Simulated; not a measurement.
# C_i (6-fold void) in C (Fd-3m), charge −2, part 2 of 2

Wanted: the geometry of C_i (6-fold void) at charge −2 in C (Fd-3m), and the states that it brings. We take a cell of 128 host atoms with 1 C put in.

Plane-wave PAW DFT, PBEsol; relaxation and single points of a defect supercell at fixed charge in a uniform background.

So far. Step 2 (Relaxation, PBEsol): Among the bonds that opened: C77–C70 1.54 to 2.19 Å; C77–C78 1.54 to 2.21 Å.

## Step 3: Single point

Level of this step: plane-wave PAW DFT, PBEsol; single point of a charged defect supercell on the structure relaxed with PBEsol; PAW set soft_1.

The relaxed structure is kept and the sampling changed to a 2×2×2 shifted mesh. This run also reports how far each state near the gap is spread.

The sampling is now a 2×2×2 shifted mesh.

Input file qm2.point/input.yaml:

```yaml
crystal:
  checkpoint: "../qm2.relax.run"
  host: checkpoint
total_charge: -2
basis:
  ecutwfc: 420
  xc_grid: 2
hamiltonian:
  xc: pbesol
  pseudopotentials: { kind: paw, paw: { folder: soft_1 }, xc_functional: pbe }
kpoints:
  mp_grid: { grid: [2, 2, 2], shift: [0.5, 0.5, 0.5] }
scf:
  occupations: { method: fermi_dirac, width: 0.01 }
  max_iter: 60
output:
  forces: true
  eigenvalues: true
  charged_corrections:
    epsilon: 5.87
    static_epsilon: 5.87
    defect_position: [0.53125, 0.15625, 0.65625]
  eigenstates: { localisation: true }
  populations: true
  band_densities: [{ bands: [v1, v1] }, { bands: [c1, c1] }]
  write_density: true
  write_potential: true
  volumetric_format: npy
checkpoint:
  read: "../qm2.relax.run"
  write: "../qm2.point.run"
  compress: false
  write_wavefunctions: false
  write_every: 100000
```

Run with:

```console
dft run input.yaml --threads 4 --pin off --max-ram 15073MiB --backend cpu --events-out ev --progress --plain --runs-dir out
```

Numbers of over 12 decimals in the logs are rounded to 6 here.

Log:

```text
[...]
crystal.checkpoint: the structure is that of <dir>, a `relax` run, at its step 26: its result, under pbesol at a charge of -2 e; 129 atoms read, 0 with a starting moment; crystal.structure_sha256 for this input is
[...]
Crystal: 129 atoms, lattice volume = 718.100 Å³
Basis set: ecut = 420 eV, 14163 PW (Γ), exchange–correlation on 144×144×144 points (8 copies of the dense FFT grid, shifted against one another)
Bands: 388, of which v1, the nominal top of the filled ones, is band 259 counted from 1 (258 counted from 0)
Symmetry: 1 space group operations
[...]
k-points: 4 of 8 (time reversal used)
[...]
SCF iter   6: F=-31775.000462 eV  HF=-31775.000462 eV  |F-HF|=2.49e-9  |Δ(HF+E_count)|=   2.12e-8  Δρ=8.78e-7  dr2=5.47e-9  ethr=1.93e-11  ⟨swp⟩=13.0  Hψ=10597  notcnv=0
SCF 1 converged in 6 iterations: F = -31775.000462 eV  dr2 = 5.47e-9
[...]
SCF converged after 6 iterations
Free energy (F): -31775.000462 eV
[...]
Internal energy: -31775.000462 eV  (E = F + TS)
E sigma→0 (E₀):  -31775.000462 eV
Fermi energy:    17.580145 eV
[...]
--- Forces (eV/Å), atoms counted from 1 ---
  atom   1  C      0.04374068     0.01926309     0.04161599
  atom   2  C     -0.03720488    -0.02507116    -0.03759282
  [... 37 atoms left out ...]
  atom  40  C     -0.02101195    -0.04629141    -0.01477611
  [... 6 atoms left out ...]
  atom  47  C     -0.04194193     0.08370714     0.11049220
  atom  48  C     -0.07542226    -0.02960689    -0.05546334
  [... 21 atoms left out ...]
  atom  70  C     -0.01100540     0.14129925    -0.00724537
  atom  71  C     -0.01394008     0.03224516    -0.02110060
  atom  72  C     -0.01256537    -0.04788909    -0.03925121
  [... 4 atoms left out ...]
  atom  77  C      0.04298139    -0.15896239     0.04878000
  atom  78  C     -0.08884354    -0.00642349    -0.08556228
  atom  79  C      0.06784247     0.04337835     0.06950472
  [... 49 atoms left out ...]
  atom 129  C      0.03895317     0.13435131     0.03800564
  max |Σ_I F_I| component: 8.33e-6 eV/Å
--- Charged-cell corrections in eV (Makov–Payne, q = -2.000 e, ε = 5.870) ---
[...]
E_corr1          = +1.582420  (monopole, q²α_M/2εL)
[...]
--- Band table (eV) ---
[...]
[... further k-points left out ...]
--- Löwdin populations: 129 sites ---
  site symbol       q [e]
     0      C      3.9977
     1      C      3.9972
  [... 37 atoms left out ...]
    39      C      3.9970
  [... 6 atoms left out ...]
    46      C      3.9998
    47      C      3.9969
  [... 21 atoms left out ...]
    69      C      3.9690
    70      C      3.9822
    71      C      4.0056
  [... 4 atoms left out ...]
    76      C      4.2832
    77      C      3.9723
    78      C      3.9819
  [... 49 atoms left out ...]
   128      C      4.2855
  spilling = 0.003591 (of n_electrons = 518.000000)
--- Band densities, each state counted as filled ---
  window                                       electrons  max residual (eV)  cut levels
  bands: [v1, v1]                               2.000000             2.0e-9           0
  bands: [c1, c1]                               2.000000             3.1e-4           0
```

Run time: 2.1 min. Hardware: 4 threads of Arm Neoverse V1, shared host; peak memory 5 GiB.

In the SCF lines HF is the Harris–Foulkes energy and dr2 the Hartree energy of the density residual, in eV; the loop may stop once dr2 is under the threshold and the program's other checks hold. Hψ counts applications of the Hamiltonian.

Under PBEsol at a 2×2×2 shifted mesh the largest force component on this structure is 0.16 eV/Å, so it isn't at rest in these settings.

States next to the filling edge at the first k-point, on the run's own zero (eigenstates.tsv). The participation number counts the atoms that a state is spread over, of 129; bands count from 0.

```tsv
spin	band	energy (eV)	occupation	participation	largest share on	share
both	253	12.795	2.00	106.8	C129	0.03
both	254	13.046	2.00	16.7	C129	0.15
both	255	13.293	2.00	126.1	C77	0.01
both	256	13.404	2.00	123.1	C46	0.01
both	257	17.031	2.00	5.4	C77	0.42
both	258	17.052	2.00	5.4	C129	0.42
both	259	17.978	0.00	114.0	C127	0.01
both	260	18.042	0.00	122.7	C128	0.01
both	261	18.113	0.00	114.6	C119	0.01
both	262	18.144	0.00	113.5	C9	0.02
both	263	18.230	0.00	109.1	C129	0.02
```

Under PBEsol at the first k-point of a 2×2×2 shifted mesh, the highest filled state is spread over 5 of 129 atoms, and the lowest empty one, 0.93 eV above it, is spread over 114 of 129 atoms.

Valence electrons by atom (Löwdin), nearest atoms first, with the excess over far atoms of the same element, which can also hold differences between inequivalent host sites (the log counts sites from 0):

```tsv
atom	distance from the centre (Å)	electrons	excess
C129	0.92	4.286	0.287
C70	1.47	3.969	-0.029
C78	1.47	3.972	-0.026
C79	1.55	3.982	-0.016
C72	1.55	4.006	0.007
C71	1.55	3.982	-0.016
C77	2.07	4.283	0.285
C47	2.27	4.000	0.002
```

Smooth density of the highest filled band in the bc plane at fractional x = 0.531, through the centre, with atoms of C within 0.45 Å of it.

Ten steps, logarithmic in the rise over the least value, from '0' (0.00 Å⁻³) to '9' (0.51 Å⁻³), each cell a mean:
```
0000000110000000000011000000
0000000111000000000011000000
0000011111000000000001011000
0111012331000000000000023210
0222101232100000000000023210
2111112211100000000000011012
5201103542000000000000000035
5214441354200000000000000124
3236776333210000000000000013
2235898532210001000000001001
1223588532111001100000011001
1100146521001100000000000000
1001245553200010000000000000
0001244334320000000000000000
0011124444321110000000000000
0111002466410011000000000000
0001001234311111000000000000
0000002332323310000000000000
0000001233323311000000000000
0000011112222101100000000000
0000001211111012210000000000
0000000121000012210000000000
0000000111000000011100000000
0000000110000100011110000000
```
Columns run along b (10.1 Å), rows up along c (10.1 Å). Atoms in or near the plane, at fractional coordinates: C at (0.00, 0.00), C at (0.06, 0.07), C at (0.00, 0.25), C at (0.07, 0.31), C at (0.00, 0.50), C at (0.04, 0.58), C at (0.99, 0.76), C at (0.06, 0.82), C at (0.25, 0.00), C at (0.31, 0.06), C at (0.25, 0.24), C at (0.33, 0.29), C at (0.30, 0.58), C at (0.25, 0.76) and more.

Smooth density of the lowest empty band in the bc plane at fractional x = 0.531, through the centre, with atoms of C within 0.45 Å of it.

Ten steps, logarithmic in the rise over the least value, from '0' (0.19 × 1e-3 Å⁻³) to '9' (8.84 × 1e-3 Å⁻³), each cell a mean:
```
8876678767766666666667766788
5666566556644555534566544567
6666554368764567654578633456
6787666569977677777788864566
7676588767878877777888775678
9755589766558876665788656578
8853478765458976444567854456
6631345655556766655556654444
5543663366666557877677765555
6775686578767767998778987676
5676466568658876887887897688
7555247535547985675798577568
7754346642357873266798755436
5664334443345664356777666654
6654323455444456767777887766
7876444566545457876777999776
5898567567636757985786899678
8788668757865875887798689779
8877647756775675577888778789
6677644555565455246776567777
6787643566544466403567776666
7999753567644467642468997555
6899756578866668875566898656
7788678678875767887577688778
```
Columns run along b (10.1 Å), rows up along c (10.1 Å). Atoms in or near the plane, at fractional coordinates: C at (0.00, 0.00), C at (0.06, 0.07), C at (0.00, 0.25), C at (0.07, 0.31), C at (0.00, 0.50), C at (0.04, 0.58), C at (0.99, 0.76), C at (0.06, 0.82), C at (0.25, 0.00), C at (0.31, 0.06), C at (0.25, 0.24), C at (0.33, 0.29), C at (0.30, 0.58), C at (0.25, 0.76) and more.

Valence density in the bc plane at fractional x = 0.531, through the centre, with atoms of C within 0.45 Å of it. It is the smooth field of the valence electrons, not physical close to the nuclei.

Ten even steps from '_' (0.2 e/Å³) to '@' (2.2 e/Å³), each cell a mean:
```
%%++::....--##%%**--..::==**##**::..::==####++::....--**
##**::______--##**::____..--##**::____..--##**::______--
++##==..____::++##++..____..++##==..____::++##==..____..
++####++::::--++####++::..::==####==::..::++####++--::::
**######******##%%####**++++**######**++++**########****
##++======**##%%**++==++######**++++++######**====++####
%%++::....--**%%**::....==**##++::....==**##++::....==##
##++::____..--**##--______--****::______--****::____..==
++**==--------++##++::____..++##==..____..==##==..____::
++**##**######**##**++::..::++####==::..::==####++::..::
****++++**%%%%##++++++**++++**######**++++**######**++++
##**--::--**@@%%==::::==######**++==++######**++==++**##
##**::____::**##==..__..==**##++::....--**##++::....--**
****::______--++==::____..==**++::______--****::______::
==##++..____..==**==..____::++##==..____..++##==..____..
==####++::__..==%%%%==..__::++####==::..::==####==::..::
**######**==--++##%%##++--==++######**++++**######**++++
##**++++++######%%############**++==++######**++==++####
##++::..::==######==----++####**--....==**##++::....--**
****::____..==##**--..__..==####--____..--****::______--
++##==..____::++##==..____..++##++..____..++##==..____..
++####++::..::++%%##==....::==####++::..::++####==::..::
**######**++++**%%####++====++####%%**++++**######**++++
##**++==++####%%##**++**######**++++**######**++==++####
```
Columns run along b (10.1 Å), rows up along c (10.1 Å). Atoms in or near the plane, at fractional coordinates: C at (0.00, 0.00), C at (0.06, 0.07), C at (0.00, 0.25), C at (0.07, 0.31), C at (0.00, 0.50), C at (0.04, 0.58), C at (0.99, 0.76), C at (0.06, 0.82), C at (0.25, 0.00), C at (0.31, 0.06), C at (0.25, 0.24), C at (0.33, 0.29), C at (0.30, 0.58), C at (0.25, 0.76) and more.

From the caveats of place-levels on the PBEsol run of this state at a 2×2×2 shifted mesh, each cut to its opening words:

- charge −2: how wide its charge is, is not read beside other atoms or cores, and a band state would take no correction
- charge −2: a band-filling correction moves a carrier to the host's band edge, which changes its energy by -0.496 eV
- charge −2: the far atoms show a dipole or second moment of the defect's charge, for which the correction takes or leaves out 0.155 eV: further moments aren't read, and [...]

## Step 4: Results

| Item | Value |
| --- | --- |
| charge | −2 |
| total moment | none, the run has no spin polarisation |
| energy gained in the first finished relaxation of this state as set up | 17.27 eV, from the start as set up |
| largest displacement from the places given at the start | 0.92 Å |
| neighbours of C129 | C 1.30, C 1.39, C 1.39, C 2.19, C 2.19, C 2.19, C 2.19, C 2.20, C 2.20 Å |
| highest filled state at the first k-point | spread over 5 of 129 atoms |
| lowest empty state at the first k-point | 0.93 eV above it, spread over 114 of 129 atoms |

**Reading.** At charge −2 the cell relaxes by 17.27 eV from its start (a figure that depends in part on that start) in its first finished relaxation; after the last one (PBEsol) atoms stand up to 0.92 Å from the places given at the start; at the first k-point the highest filled state is spread over 5 of 129 atoms and the lowest empty one lies 0.93 eV above it. place-levels (PBEsol) holds charge −2 at 0 μB, and puts (−1/−2) at 4.02 eV (with band filling) above the valence top, with a gap of 4.02 eV. The energy fell by 17.268 eV from the randomly displaced start; against the sites as typed, C129 ends farthest off, by 0.92 Å, once the mean shift is taken out. C129 ends 0.92 Å from where it was put, so the defect's name tells the start alone. Against a neutral run at the same places, place-levels reads the difference in charge as narrow (1.14 Å where it is widest against the cell, wide from 1.42 Å); the carrier so read can be that of either run. Under PBEsol at a 2×2×2 shifted mesh, the place-levels run that reads this state adds a band-filling term of -0.50 eV, which it does where it finds carriers beyond a band edge of the host. Filled and empty levels lie under 1 eV apart, and no spin-polarised run was made, so a triplet could lie lower. Limits: PBEsol makes the gap too small and tends to spread out bound carriers; force components of up to 0.16 eV/Å remain in a run at the final settings.

[Logs are printed without paths, hosts, clocks, repeated set-up lines and the standing remarks that a program may print on its own settings, such as how far it seeks lower states.]

[Hosts, paths, dates, database ids (printed as entryN), source tags and the programs' standing remarks are cut or masked in the printed files.]

[A defect's name tells the site on which it was built; relaxed atoms can leave that site.]

[For some hosts the program warned that the k-mesh of the response run may be too coarse for force constants and the static dielectric constant; such warnings are not shown here.]
